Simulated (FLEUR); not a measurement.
# Magnetic state of FeP from several starts, part 3 of 3

Aim: find out whether FeP carries moments, and which collinear order costs least.

FLEUR MaX-R8.1; PBE; all-electron FLAPW, Dirac cores, scalar-relativistic bands.

So far, largest spin moment in the muffin-tin sphere (μB): step 2 (order 1, typed as ferro ++++) 0.469; step 3 (run 2 (antiferro ++--)) 0.648; step 4 (run 3 (antiferro +-+-)) 0.748; step 5 (run 4 (antiferro +--+)) 0.622.

## 6. Run 5 (ferri +++-)

Another pattern of signs weighs the neighbour shells otherwise.

inp.xml reads:

```
<?xml version="1.0" encoding="UTF-8" standalone="no"?>
<fleurInput fleurInputVersion="0.39">
   <comment>
      FeP
   </comment>
   <calculationSetup>
      <cutoffs Kmax="4.4" Gmax="13.2" GmaxXC="13.2" numbands="0"/>
      <scfLoop itmax="90" minDistance="0.00002" maxIterBroyd="15" imix="Anderson" alpha="0.05" precondParam="0.0" spinf="2.0" sdNocoIR="T"/>
      <coreElectrons ctail="T" frcor="F" kcrel="0" coretail_lmax="0"/>
      <xcFunctional name="pbe" relativisticCorrections="F"/>
      <magnetism jspins="2"/>
      <soc l_soc="F" theta="0.0" phi="0.0" spav="F"/>
      <expertModes spex="0" secvar="F"/>
      <geometryOptimization l_f="F" forcealpha="1.0" forcemix="BFGS" epsdisp="0.00001" epsforce="0.00001"/>
      <ldaU l_linMix="F" mixParam="0.05" spinf="1.0"/>
   </calculationSetup>
   <cell>
      <bzIntegration valenceElectrons="84.0" mode="hist" fermiSmearingEnergy="0.00183747">
         <kPointListSelection listName="default-1"/>
         <xi:include xmlns:xi="http://www.w3.org/2001/XInclude" href="kpts.xml"> </xi:include>
      </bzIntegration>
      <xi:include xmlns:xi="http://www.w3.org/2001/XInclude" href="sym.xml"> </xi:include>
      <bulkLattice scale="1.0">
         <bravaisMatrix>
            <row-1>    9.8020094083002007     0.0000000000000000     0.0000000000000000</row-1>
            <row-2>    0.0000000000000000     5.8449229033877996     0.0000000000000000</row-2>
            <row-3>    0.0000000000000000     0.0000000000000000    10.9471834398077998</row-3>
         </bravaisMatrix>
      </bulkLattice>
   </cell>
   <atomSpecies>
      <species name="Iron (Fe) 2.800" element="Fe" atomicNumber="26">
         <mtSphere radius="2.45" gridPoints="811" logIncrement="0.015"/>
         <atomicCutoffs lmax="10" lnonsphr="8"/>
         <electronConfig flipSpins="F">
            <coreConfig>(1s1/2) (2s1/2) (2p1/2) (2p3/2)</coreConfig>
            <valenceConfig>(3s1/2) (3p1/2) (3p3/2) (4s1/2) (3d3/2) (3d5/2)</valenceConfig>
            <stateOccupation state="(3d3/2)" spinUp="1.4" spinDown="1.0"/>
            <stateOccupation state="(3d5/2)" spinUp="3.0" spinDown="0.6"/>
         </electronConfig>
         <energyParameters s="4" p="4" d="3" f="4"/>
         <lo type="SCLO" l="0" n="3" eDeriv="0"/>
         <lo type="SCLO" l="1" n="3" eDeriv="0"/>
      </species>
      <species name="Iron (Fe) -2.800" element="Fe" atomicNumber="26">
         <mtSphere radius="2.45" gridPoints="811" logIncrement="0.015"/>
         <atomicCutoffs lmax="10" lnonsphr="8"/>
         <electronConfig flipSpins="F">
            <coreConfig>(1s1/2) (2s1/2) (2p1/2) (2p3/2)</coreConfig>
            <valenceConfig>(3s1/2) (3p1/2) (3p3/2) (4s1/2) (3d3/2) (3d5/2)</valenceConfig>
            <stateOccupation state="(3d3/2)" spinUp="1.0" spinDown="1.4"/>
            <stateOccupation state="(3d5/2)" spinUp="0.6" spinDown="3.0"/>
         </electronConfig>
         <energyParameters s="4" p="4" d="3" f="4"/>
         <lo type="SCLO" l="0" n="3" eDeriv="0"/>
         <lo type="SCLO" l="1" n="3" eDeriv="0"/>
      </species>
      <species name="Phosphorous (P)" element="P" atomicNumber="15">
         <mtSphere radius="1.65" gridPoints="547" logIncrement="0.021"/>
         <atomicCutoffs lmax="6" lnonsphr="4"/>
         <electronConfig flipSpins="F">
            <coreConfig>(1s1/2) (2s1/2) (2p1/2) (2p3/2)</coreConfig>
            <valenceConfig>(3s1/2) (3p1/2) (3p3/2)</valenceConfig>
            <stateOccupation state="(3p1/2)" spinUp="0.500000" spinDown="0.500000"/>
            <stateOccupation state="(3p3/2)" spinUp="1.000000" spinDown="1.000000"/>
         </electronConfig>
         <energyParameters s="3" p="3" d="3" f="4"/>
      </species>
   </atomSpecies>
   <atomGroups>
      <atomGroup species="Iron (Fe) 2.800">
         <relPos label="                   1">-.0050000000 -1.000/4.000 1.000/5.000</relPos>
         <force calculate="T" relaxXYZ="TTT"/>
      </atomGroup>
      <atomGroup species="Iron (Fe) 2.800">
         <relPos label="                   2">.0050000000 1.000/4.000 -1.000/5.000</relPos>
         <force calculate="T" relaxXYZ="TTT"/>
      </atomGroup>
      <atomGroup species="Iron (Fe) 2.800">
         <relPos label="                   3">-.4950000000 1.000/4.000 -3.000/10.000</relPos>
         <force calculate="T" relaxXYZ="TTT"/>
      </atomGroup>
      <atomGroup species="Iron (Fe) -2.800">
         <relPos label="                   4">.4950000000 -1.000/4.000 3.000/10.000</relPos>
         <force calculate="T" relaxXYZ="TTT"/>
      </atomGroup>
      <atomGroup species="Phosphorous (P)">
         <relPos label="                   5">-.1900000000 -1.000/4.000 -.4300000000</relPos>
         <force calculate="T" relaxXYZ="TTT"/>
      </atomGroup>
      <atomGroup species="Phosphorous (P)">
         <relPos label="                   6">.1900000000 1.000/4.000 .4300000000</relPos>
         <force calculate="T" relaxXYZ="TTT"/>
      </atomGroup>
      <atomGroup species="Phosphorous (P)">
         <relPos label="                   7">-.3100000000 1.000/4.000 .0700000000</relPos>
         <force calculate="T" relaxXYZ="TTT"/>
      </atomGroup>
      <atomGroup species="Phosphorous (P)">
         <relPos label="                   8">.3100000000 -1.000/4.000 -.0700000000</relPos>
         <force calculate="T" relaxXYZ="TTT"/>
      </atomGroup>
   </atomGroups>
   <output dos="F" band="F" slice="F">
      <bandDOS minEnergy="-.5*Htr" maxEnergy="0.5*Htr" sigma="0.015" storeEVData="T"/>
      <plotting iplot="0" polar="F">
         <plot TwoD="T" vec1="  1.0  0.0  0.0" vec2="  0.0  1.0  0.0" vec3="  0.0  0.0  1.0" zero="  0.0  0.0  0.0" file="plot"/>
      </plotting>
      <moessbauerParams electricFieldGradient="F" isomerShift="F" coreHyperfine="F" valenceHyperfine="F"/>
   </output>
</fleurInput>
```

crystal.txt reads:

```
FeP
&input film=F cartesian=F /
5.18700000000  0.00000000000  0.00000000000
0.00000000000  3.09300000000  0.00000000000
0.00000000000  0.00000000000  5.79300000000
1.8897261246
1.0 1.0 1.0

8
26 0.99500000000  0.75000000000  0.20000000000 : 2.800
26 0.00500000000  0.25000000000  0.80000000000 : 2.800
26 0.50500000000  0.25000000000  0.70000000000 : 2.800
26 0.49500000000  0.75000000000  0.30000000000 : -2.800
15 0.81000000000  0.75000000000  0.57000000000
15 0.19000000000  0.25000000000  0.43000000000
15 0.69000000000  0.25000000000  0.07000000000
15 0.31000000000  0.75000000000  0.93000000000

&kpt div1=6 div2=10 div3=6 gamma=T /
```

Started as:

```sh
$ OMP_NUM_THREADS=1 inpgen -f crystal.txt > inpgen.log  # inp.xml is then edited as shown
$ OMP_NUM_THREADS=1 mpirun -n 4 fleur_MPI > fleur.log
```

The log of the run:

```text
[banner, memory and clock lines left out]
Welcome to FLEUR        (www.flapw.de)
      MaX-Release 8.1          (www.max-centre.eu)

 ========== k-point set info ==========
 Selected k-point list: default-1
 k-point list type: mesh
 6 x 10 x 6
 Number of k points: 120

 [... set-up left out ...]
 Iteration:     1   Distance:      24.25559252 me/bohr^3
 Iteration:     2   Distance:      23.32416544 me/bohr^3
 Iteration:     3   Distance:      16.46390601 me/bohr^3
 Iteration:     4   Distance:      13.01607165 me/bohr^3
 Iteration:     5   Distance:       8.84169706 me/bohr^3
[...]
<sumOfEigenvalues value="    -3678.5297121213">
               <coreElectrons value="-3635.0133361296"/>
               <valenceElectrons value="-43.5163759917"/>
            </sumOfEigenvalues>
         [... left out ...]
            <freeEnergy value="-6459.7996177447"/>
            <extrapolationTo0K value="-6459.7992247372"/>
         </totalEnergy>
         <densityConvergence units="me/bohr^3">
            <chargeDensity spin="1" distance="0.0002439839"/>
            <chargeDensity spin="2" distance="0.0002600890"/>
            <overallChargeDensity distance="0.0002696341"/>
            <spinDensity distance="0.0004261998"/>
         </densityConvergence>
      </iteration>
```

Run time: 30 min. Hardware: 4 MPI ranks of Intel Xeon Platinum 8488C (Sapphire Rapids), shared host; peak memory 1.2 GiB.

The run was cut off at its time limit.

After 39 cycles the density distance stands at 4.3e-4 me/bohr³, still falling.

## 7. Order 6, typed as no spin polarisation

A spinless run gives the zero against which the gain from the moments is read.

Changes to inp.xml since step 6:

```diff
@@ -10,3 +10,3 @@
       <xcFunctional name="pbe" relativisticCorrections="F"/>
-      <magnetism jspins="2"/>
+      <magnetism jspins="1"/>
       <soc l_soc="F" theta="0.0" phi="0.0" spav="F"/>
@@ -31,3 +31,3 @@
    <atomSpecies>
-      <species name="Iron (Fe) 2.800" element="Fe" atomicNumber="26">
+      <species name="Iron (Fe)" element="Fe" atomicNumber="26">
          <mtSphere radius="2.45" gridPoints="811" logIncrement="0.015"/>
@@ -37,17 +37,4 @@
             <valenceConfig>(3s1/2) (3p1/2) (3p3/2) (4s1/2) (3d3/2) (3d5/2)</valenceConfig>
-            <stateOccupation state="(3d3/2)" spinUp="1.4" spinDown="1.0"/>
-            <stateOccupation state="(3d5/2)" spinUp="3.0" spinDown="0.6"/>
-         </electronConfig>
-         <energyParameters s="4" p="4" d="3" f="4"/>
-         <lo type="SCLO" l="0" n="3" eDeriv="0"/>
-         <lo type="SCLO" l="1" n="3" eDeriv="0"/>
-      </species>
-      <species name="Iron (Fe) -2.800" element="Fe" atomicNumber="26">
-         <mtSphere radius="2.45" gridPoints="811" logIncrement="0.015"/>
-         <atomicCutoffs lmax="10" lnonsphr="8"/>
-         <electronConfig flipSpins="F">
-            <coreConfig>(1s1/2) (2s1/2) (2p1/2) (2p3/2)</coreConfig>
-            <valenceConfig>(3s1/2) (3p1/2) (3p3/2) (4s1/2) (3d3/2) (3d5/2)</valenceConfig>
-            <stateOccupation state="(3d3/2)" spinUp="1.0" spinDown="1.4"/>
-            <stateOccupation state="(3d5/2)" spinUp="0.6" spinDown="3.0"/>
+            <stateOccupation state="(3d3/2)" spinUp="1.200000" spinDown="1.200000"/>
+            <stateOccupation state="(3d5/2)" spinUp="1.800000" spinDown="1.800000"/>
          </electronConfig>
@@ -70,15 +57,6 @@
    <atomGroups>
-      <atomGroup species="Iron (Fe) 2.800">
+      <atomGroup species="Iron (Fe)">
          <relPos label="                   1">-.0050000000 -1.000/4.000 1.000/5.000</relPos>
-         <force calculate="T" relaxXYZ="TTT"/>
-      </atomGroup>
-      <atomGroup species="Iron (Fe) 2.800">
          <relPos label="                   2">.0050000000 1.000/4.000 -1.000/5.000</relPos>
-         <force calculate="T" relaxXYZ="TTT"/>
-      </atomGroup>
-      <atomGroup species="Iron (Fe) 2.800">
          <relPos label="                   3">-.4950000000 1.000/4.000 -3.000/10.000</relPos>
-         <force calculate="T" relaxXYZ="TTT"/>
-      </atomGroup>
-      <atomGroup species="Iron (Fe) -2.800">
          <relPos label="                   4">.4950000000 -1.000/4.000 3.000/10.000</relPos>
@@ -88,13 +66,4 @@
          <relPos label="                   5">-.1900000000 -1.000/4.000 -.4300000000</relPos>
-         <force calculate="T" relaxXYZ="TTT"/>
-      </atomGroup>
-      <atomGroup species="Phosphorous (P)">
          <relPos label="                   6">.1900000000 1.000/4.000 .4300000000</relPos>
-         <force calculate="T" relaxXYZ="TTT"/>
-      </atomGroup>
-      <atomGroup species="Phosphorous (P)">
          <relPos label="                   7">-.3100000000 1.000/4.000 .0700000000</relPos>
-         <force calculate="T" relaxXYZ="TTT"/>
-      </atomGroup>
-      <atomGroup species="Phosphorous (P)">
          <relPos label="                   8">.3100000000 -1.000/4.000 -.0700000000</relPos>
```

Changes to crystal.txt since step 6:

```diff
@@ -9,6 +9,6 @@
 8
-26 0.99500000000  0.75000000000  0.20000000000 : 2.800
-26 0.00500000000  0.25000000000  0.80000000000 : 2.800
-26 0.50500000000  0.25000000000  0.70000000000 : 2.800
-26 0.49500000000  0.75000000000  0.30000000000 : -2.800
+26 0.99500000000  0.75000000000  0.20000000000
+26 0.00500000000  0.25000000000  0.80000000000
+26 0.50500000000  0.25000000000  0.70000000000
+26 0.49500000000  0.75000000000  0.30000000000
 15 0.81000000000  0.75000000000  0.57000000000
```

The log of the run:

```text
[banner, memory and clock lines left out]
Welcome to FLEUR        (www.flapw.de)
      MaX-Release 8.1          (www.max-centre.eu)

 ========== k-point set info ==========
 Selected k-point list: default-1
 k-point list type: mesh
 6 x 10 x 6
 Number of k points: 96

 [... set-up left out ...]
 Iteration:     1   Distance:      16.16147866 me/bohr^3
 Iteration:     2   Distance:      14.20999199 me/bohr^3
 Iteration:     3   Distance:      12.21580486 me/bohr^3
 Iteration:     4   Distance:       3.12167809 me/bohr^3
 Iteration:     5   Distance:       2.79639050 me/bohr^3
[...]
<FermiEnergy value="0.4372931325" units="Htr"/>
         [... left out ...]
         <totalEnergy value="    -6459.7914244816" units="Htr">
            <sumOfEigenvalues value="    -3678.5257620489">
               <coreElectrons value="-3635.0544988854"/>
               <valenceElectrons value="-43.4712631635"/>
            </sumOfEigenvalues>
         [... left out ...]
            <freeEnergy value="-6459.7939642914"/>
            <extrapolationTo0K value="-6459.7926943865"/>
         </totalEnergy>
         <densityConvergence units="me/bohr^3">
            <chargeDensity spin="1" distance="0.0000188194"/>
         </densityConvergence>
      </iteration>
```

Wall time 3.3 min (4 MPI ranks); peak memory 0.45 GiB; 13 min of CPU time.

Read from the output:

```
free energy                                                       : -175779.9486 eV
program's band gap on this mesh (in a metal only a level spacing) : 0.002303 eV
final state                                                       : non-magnetic (no spin polarisation)
```

It lies 27.4 meV a seeded atom over the first start.

## 8. Ranking

Free energies are divided by the number of seeded atoms.

Orders:

```csv
start,final state,typed order kept,energy over the lowest (meV a seeded atom),largest sphere moment (μB),net moment (μB a primitive cell),mesh matched,CPU time (s)
ferro ++++,ferromagnetic,yes,18.44,0.4688,1.708,yes,2008
antiferro ++--,antiferromagnetic,yes,7.428,0.6481,0,yes,2674
antiferro +-+-,antiferromagnetic,yes,0,0.7484,0,yes,5162
antiferro +--+,antiferromagnetic,yes,3.009,0.6219,0,yes,4855
no spin polarisation,non-magnetic,-,45.82,0,0,yes,789.1
```

## 9. What came out

| Quantity | Value |
| --- | --- |
| lowest state found | antiferromagnetic (typed antiferro +-+-) |
| largest site spin moment | 0.748 μB |
| next finished state | antiferromagnetic, 3.01 meV a seeded atom higher |
| energy gained by spin polarisation | 45.8 meV a seeded atom |

**Reading.** The lowest state found is antiferromagnetic, reached from the start antiferro +-+-, with moments up to 0.748 μB. The next finished state costs 3.0 meV a seeded atom. 1 start gave no converged result and is missing from the ranking; where cut off, the energy had nearly settled 7.4 meV a seeded atom over the lowest. Only 6 starts were tried; other patterns of signs, canted and longer-period orders were not. With 4 seeded atoms in the first cell, sign patterns within that cell may remain untried. Computed site moments are spin alone, inside the muffin-tin sphere; measured ones also hold the orbital part and what lies outside the sphere, and fluctuations can lower them.

Calculation against experiment:

| quantity | measured | PBE |
| --- | --- | --- |
| moment (Fe) (μB) | 0.46 | 0.75 (+62.7 %) |

Measured values from arxiv:1509.06953 (2015).

**Verdict.** The moment is off by +62.7 %. No cell relaxation is part of this session.

[Logs and program files are shortened in this print: banners, set-up blocks, solver, clock and traceback lines can be left out without a mark of their own.]

[Logs are printed without paths, hosts, clocks, repeated set-up lines and the standing remarks that a program may print on its own settings, such as how far it seeks lower states.]

[Hosts, paths, dates, database ids (printed as entryN), source tags and the programs' standing remarks are cut or masked in the printed files.]

[Where a cell is said to come from a database of computed structures, the database is the Materials Project.]
